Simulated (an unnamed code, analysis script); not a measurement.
# Calculated records

Stoner picture of NaNiTe2. Symmetry: R-3m, No. 166, trigonal system. Conventional cell: a = 3.696 Å, b = 3.696 Å, c = 19.906 Å, α = 90.00°, β = 90.00°, γ = 120.00°. Nearest to Na lie 6 Te at 2.89 Å. Nearest to Ni lie 6 Te at 2.54 Å. Nearest to Te lie 3 Ni at 2.54 Å and 3 Na at 2.89 Å. Invented: NaVS2 (R-3m) with Ni for V, Te for S. Farther neighbours and most contacts between anions are not listed. The calculation used PBEsol with U = 6 eV on Ni d (ortho-atomic projectors), PAW set soft_1 (files made for PBE); collinear runs at fixed total moment and in a field on the spins (and 4 further levels or steps) in the unnamed code and analysis script 1, with cutoff 420 eV, 12×12×12 k-mesh, Fermi-Dirac occupations, smearing width 0.05 eV in one of its runs. The state of the free run is ferromagnetic. The net moment of the free run is 0.851 μB and the energy of the free run from the state without spin is -25.4 meV a cell. The lowest of the fixed moments tried is M = 0.857 μB, -25.4 meV and the dM/dB between 0 and 500 T is 0.181 μB a cell per 1000 T. At this level the system is magnetic: the free run keeps 0.619 μB on the largest site. No other order was typed. Semilocal functionals tend to overstate moments this weak, since they lack spin fluctuations. Among the fixed moments, E(M) falls 25.4 meV below the state without spin and is lowest near 0.857 μB on this grid. The structure was built from a prototype and need not be the compound's stable phase. The program's warnings: filled band counts differ across k points, look outside group and minimisation memory short. I·N/2 = 1.3 is over 1, so the state without spin is unstable to a uniform moment.

Measured cost of this study's runs, whether or not they are used above (unnamed code, NaNiTe2, 4 atoms, cutoff 420 eV), on shared hosts:

| run | level | k-mesh | hardware | runs | wall time |
| --- | --- | --- | --- | --- | --- |
| SCF | PBEsol+U, spin-polarised | 5×5×5 | 2 threads of Arm Neoverse V1 | 1 | 34 s |
| SCF, from a saved state | PBEsol+U, spin-polarised | 12×12×12 | 2 threads of Arm Neoverse V1 | 1 | 99 s |
| SCF | PBEsol+U | 12×12×12 | 1 thread of Arm Neoverse V1 | 2 | 34 to 36 s each |
| SCF | PBEsol+U, spin-polarised | 12×12×12 | 1 thread of Arm Neoverse V1 | 11 | 73 s to 4.1 min each |
| SCF (altered settings) | PBEsol+U, spin-polarised | 12×12×12 | 2 threads of Arm Neoverse V1 | 1 | 83 s |

Each time is that of one step. Some steps read the files of earlier runs, which need not all be listed here.

[Hosts, paths, dates, database ids (printed as entryN), source tags and the programs' standing remarks are cut or masked in the printed files.]
